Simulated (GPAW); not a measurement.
## Near-edge structure at the Se K edge of HgSe (F-43m)

How does the Se K edge of HgSe (F-43m) move when the bonds are compressed or stretched?

Calculated with GPAW 26.7.0; X-ray absorption from dipole matrix elements to empty bands, plane-wave PAW LDA, without spin-orbit coupling.

### Step 1. Starting point

Symmetry: F-43m, No. 216, cubic system. Conventional cell: a = 6.078 Å, b = 6.078 Å, c = 6.078 Å, α = 90.00°, β = 90.00°, γ = 90.00°. Nearest to Hg lie 4 Se at 2.63 Å. Nearest to Se lie 4 Hg at 2.63 Å. Farther neighbours and most contacts between anions are not listed.

### Step 2. The field without a hole

A plain self-consistent run shows whether there is a gap, which decides the set-up of the core-hole run.

File scf.py:

```python
import numpy as np
from ase import Atoms
from ase.parallel import parprint, paropen
from gpaw import GPAW, PW, FermiDirac, Mixer, MixerDif, setup_paths
from gpaw.test import gen
setup_paths.insert(0, '.')
gen('Se', name='nch1s', xcname='LDA', corehole=(1, 0, 0), write_xml=True)
from gpaw.mpi import world
world.barrier()

atoms = Atoms('HgSe',
    cell=[[0, 3.039, 3.039],
     [3.039, 0, 3.039],
     [3.039, 3.039, 0]],
    scaled_positions=[[0, 0, 0],
     [0.75, 0.75, 0.75]],
    pbc=True)
atoms.calc = calc = GPAW(legacy_gpaw=True, mode=PW(430), xc='LDA', setups={1: 'nch1s'},
    kpts={'size': (7, 7, 7), 'gamma': True}, occupations=FermiDirac(0.05),
    charge=0, mixer=Mixer(0.1, 5, 50), maxiter=150,
    convergence={'density': 0.0001}, txt='scf.txt')
energy = atoms.get_potential_energy() + calc.get_reference_energy()
ef = calc.get_fermi_level()
out = dict(energy=energy, fermi=ef, forces=atoms.get_forces().tolist())
parprint(f'all-electron energy {energy:.4f} eV, Fermi level {ef:.4f} eV')
ev = np.array([[calc.get_eigenvalues(k, s) for k in range(len(calc.get_ibz_k_points()))] for s in range(calc.get_number_of_spins())])
out['homo'], out['lumo'], out['counts'] = ev[ev < ef].max(), ev[ev > ef].min(), sorted(set((ev < ef).sum((0, 2)).tolist()))
out['filled'] = (ev[:, 0] < ef).sum(1).tolist()
import json
with paropen('out.json', 'w') as f:
    json.dump(out, f)
```

On the command line:

```sh
> OMP_NUM_THREADS=1 mpirun -n 2 gpaw python scf.py
```

Numbers of over 12 decimals in the logs are rounded to 6 here.

The log of the run:

```text
Input parameters:
  convergence: {density: 0.0001}
  kpts: {gamma: True,
         size: (7, 7, 7)}
  maxiter: 150
  mixer: {backend: pulay,
          beta: 0.1,
          method: separate,
          nmaxold: 5,
          weight: 50}
  mode: {ecut: 430.0,
         name: pw}
  occupations: {fixmagmom: False,
                name: fermi-dirac,
                width: 0.05}
  setups: {1: nch1s}

Initialize ...

[... PAW data sets ...]

Reference energy: -598882.134714  # eV

Spin-paired calculation

[... convergence settings ...]
Symmetries present (total): 24
  [... symmetry matrices ...]

343 k-points: 7 x 7 x 7 Monkhorst-Pack grid
20 k-points in the irreducible part of the Brillouin zone
       k-points in crystal coordinates                weights
   0:     0.00000000    0.00000000    0.00000000          1/343
   1:     0.14285714    0.14285714    0.00000000          6/343
   2:     0.14285714    0.14285714    0.14285714          8/343
   3:     0.28571429    0.14285714    0.14285714         12/343
   4:     0.28571429    0.28571429    0.00000000          6/343
   5:     0.28571429    0.28571429    0.14285714         24/343
   6:     0.28571429    0.28571429    0.28571429          8/343
   7:     0.42857143   -0.28571429   -0.28571429         12/343
   8:     0.42857143    0.28571429   -0.42857143         48/343
   9:     0.42857143    0.28571429   -0.28571429         24/343
          ...
  19:     0.42857143    0.42857143    0.42857143          8/343

Wave functions: Plane wave expansion
  Cutoff energy: 430.000 eV
  Number of coefficients (min, max): 1125, 1154
  Pulay-stress correction: 0.000000 eV/Ang^3 (de/decut=0.000000)
  Using FFTW library
  Wavefunction extrapolation:
    Improved wavefunction reuse through dual PAW basis

Occupation numbers: Fermi-Dirac:
  width: 0.0500  # eV

Eigensolver
   Davidson(niter=2)

Densities:
  Coarse grid: 21*21*21 grid
  Fine grid: 42*42*42 grid
  Total Charge: 0.000000

Density mixing:
  Method: separate
  Backend: pulay
  Linear mixing parameter: 0.1
  old densities: 5
  Width of damping distribution: 1.1
  Damping of long wavelength oscillations: 50

[... Hamiltonian set-up ...]
Number of atoms: 2
Number of atomic orbitals: 16
Number of bands in calculation: 16
Number of valence electrons: 24
Bands to converge: occupied

... initialized

Initializing position-dependent things.

Density initialized from atomic densities
Creating initial wave functions:
  16 bands from LCAO basis set

                     Se

       Hg

Atomic positions and initial magnetic moments

Positions:
   0 Hg     0.000000    0.000000    0.000000    ( 0.0000,  0.0000,  0.0000)
   1 Se     4.558500    4.558500    4.558500    ( 0.0000,  0.0000,  0.0000)

Unit cell:
           periodic     x           y           z      points  spacing
  1. axis:    yes    0.000000    3.039000    3.039000    21     0.1671
  2. axis:    yes    3.039000    0.000000    3.039000    21     0.1671
  3. axis:    yes    3.039000    3.039000    0.000000    21     0.1671

  Lengths:   4.297795   4.297795   4.297795
  Angles:   60.000000  60.000000  60.000000

Effective grid spacing dv^(1/3) = 0.1823

iter:   1    -6.464506
iter:   2    -6.369241   -1.30  -1.37
iter:   3    -6.270819   -1.50  -1.45
iter:   4    -6.286699   -2.46  -1.81
iter:   5    -6.270667   -2.23  -1.75
iter:   6    -6.269993   -3.20  -2.65
iter:   7    -6.269120c  -3.94  -2.75
iter:   8    -6.269357c  -4.71  -2.79
iter:   9    -6.270106c  -3.69  -2.82
iter:  10    -6.270044c  -4.61  -2.90
iter:  11    -6.270079c  -4.99  -3.17
iter:  12    -6.270076c  -5.91  -3.94
iter:  13    -6.270076c  -6.87  -4.10c
iter:  14    -6.270076c  -6.78  -4.18c
iter:  15    -6.270076c  -7.58c -4.43c

Converged after 15 iterations.

Dipole moment: (3.389211, 3.389211, 3.389211) |e|*Ang

Energy contributions relative to reference atoms: (reference = -598882.134714)

Kinetic:        +29.588426
Potential:      -24.409634
External:        +0.000000
XC:              -9.185295
Entropy (-ST):   -0.000738
Local:           -2.263203
SIC:             +0.000000
--------------------------
Free energy:     -6.270445
Extrapolated:    -6.270076

Showing only first 2 kpts
 Kpt  Band  Eigenvalues  Occupancy
  0    10      4.14518    1.40981
  0    11      4.14518    1.40981
  0    12      4.14518    1.40981
  0    13      9.54980    0.00000

  1    10      3.61213    1.99998
  1    11      3.61213    1.99998
  1    12      5.34425    0.00000
  1    13      8.47730    0.00000

Fermi level: 4.18872

No gap
No difference between direct/indirect transitions

Forces in eV/Ang:
  0 Hg    0.00000   -0.00000   -0.00000
  1 Se    0.00000   -0.00000   -0.00000
Scalar-relativistic atomic LDA calculation for Se (Selenium, Z=34)
Core hole in 1s state (1s occupation: 2.0)
600 radial gridpoints.
|------------------------------------------------|
|------------------------------------------------|
[... the atom generator's iteration count ...]

Energy contributions:
-------------------------
Kinetic:    +2473.673807
XC:           -84.568572
Potential:  -4815.191637
-------------------------
Total:      -2426.086403

state      eigenvalue         ekin         rmax
-----------------------------------------------
1s^2.0 :  -458.454063   585.610500        0.029
2s^2.0 :   -58.944272   113.958427        0.165
2p^6.0 :   -51.926385   111.024402        0.132
3s^2.0 :    -7.811225    26.858720        0.503
3p^6.0 :    -5.612216    24.321149        0.500
3d^10.0:    -1.962010    19.216000        0.451
4s^2.0 :    -0.642093     3.714776        1.502
4p^4.0 :    -0.244602     2.288913        1.798
-----------------------------------------------
(units: Bohr and Hartree)

Generating PAW setup
Kinetic energy of the core from tauc = 2487.595922
Cutoffs:
rc(s)=1.600
rc(p)=1.900
rc(d)=1.600
rc(vbar)=1.440
rc(comp)=1.600
rc(nct)=1.900

Kinetic energy of the core states: 2457.088603
Charge: 0.0
Core electrons: 28.0
Valence electrons: 6.0
Pseudo-core charge: 1.089569
Shape function alpha=3.906
Pseudo-electron charge 7.390631
state    eigenvalue         norm
--------------------------------
4s(2) :    -0.642093     1.095786
*s    :     0.357907
4p(4) :    -0.244602     1.027373
*p    :     0.755398
*d    :     0.000000
--------------------------------

Diagonalizing with gridspacing h=0.050

state   all-electron     PAW
-------------------------------
4s:      -0.642093    -0.642657
4p:      -0.244602    -0.244988
*d:                    0.040490
*f:                    0.073581
-------------------------------
all-electron energy -598888.4048 eV, Fermi level 4.1887 eV
```

The job ended after 6.2 s (2 MPI ranks of Arm Neoverse V2, shared host; peak memory 0.17 GiB).

The mesh shows no gap, so the system is treated as a metal and the core electron is put at the Fermi level (neutral cell).

### Step 3. Supercell without a hole, the energy reference

The photon energy needs a difference of total energies, so the cell and mesh of the coming hole run are first run without a hole.

Changes to scf.py since step 2:

```diff
@@ -10,11 +10,17 @@
 
-atoms = Atoms('HgSe',
-    cell=[[0, 3.039, 3.039],
-     [3.039, 0, 3.039],
-     [3.039, 3.039, 0]],
+atoms = Atoms('Hg4Se4',
+    cell=[[0, -6.078, 0],
+     [-6.078, 0, 0],
+     [0, 0, -6.078]],
     scaled_positions=[[0, 0, 0],
-     [0.75, 0.75, 0.75]],
+     [0.5, 0, 0.5],
+     [0, 0.5, 0.5],
+     [0.5, 0.5, 0],
+     [0.25, 0.25, 0.25],
+     [0.75, 0.25, 0.75],
+     [0.25, 0.75, 0.75],
+     [0.75, 0.75, 0.25]],
     pbc=True)
-atoms.calc = calc = GPAW(legacy_gpaw=True, mode=PW(430), xc='LDA', setups={1: 'nch1s'},
-    kpts={'size': (7, 7, 7), 'gamma': True}, occupations=FermiDirac(0.05),
+atoms.calc = calc = GPAW(legacy_gpaw=True, mode=PW(430), xc='LDA', setups={4: 'nch1s'},
+    kpts={'size': (3, 3, 3), 'gamma': True}, occupations=FermiDirac(0.1),
     charge=0, mixer=Mixer(0.1, 5, 50), maxiter=150,
```

The log of the run:

```text
Input parameters:
  convergence: {density: 0.0001}
  kpts: {gamma: True,
         size: (3, 3, 3)}
  maxiter: 150
  mixer: {backend: pulay,
          beta: 0.1,
          method: separate,
          nmaxold: 5,
          weight: 50}
  mode: {ecut: 430.0,
         name: pw}
  occupations: {fixmagmom: False,
                name: fermi-dirac,
                width: 0.1}
  setups: {4: nch1s}

Initialize ...

[...]
4s(2) :    -0.642093     1.095786
*s    :     0.357907
4p(4) :    -0.244602     1.027373
*p    :     0.755398
*d    :     0.000000
--------------------------------

Diagonalizing with gridspacing h=0.050

state   all-electron     PAW
-------------------------------
4s:      -0.642093    -0.642657
4p:      -0.244602    -0.244988
*d:                    0.040490
*f:                    0.073581
-------------------------------
all-electron energy -2395553.6119 eV, Fermi level 4.2270 eV
[key lines of the parts left out:]
Converged after 20 iterations.
Dipole moment: (-0.000055, -0.000055, -0.000055) |e|*Ang
Free energy:    -25.081709
Fermi level: 4.22696
```

The job ended after 24 s (2 MPI ranks; peak memory 0.24 GiB).

Reference energy: -2395553.612 eV with the cores included.

(Part 1 of 3 ends here.)

[Banner, clock and machine lines of the logs are left out without a mark of their own.]

[Logs are printed without paths, hosts, clocks, repeated set-up lines and the standing remarks that a program may print on its own settings, such as how far it seeks lower states.]

[Hosts, paths, dates, database ids (printed as entryN), source tags and the programs' standing remarks are cut or masked in the printed files.]

[Lists of maxima count a maximum above −3 eV only where it reaches 4 % of the highest in the window and stands out from its surroundings by 2 % of it (1.5 % where it reaches 55 %); shoulders and weaker maxima are passed over, and of the rest the first, up to two pre-edge ones and the few strongest are named.]
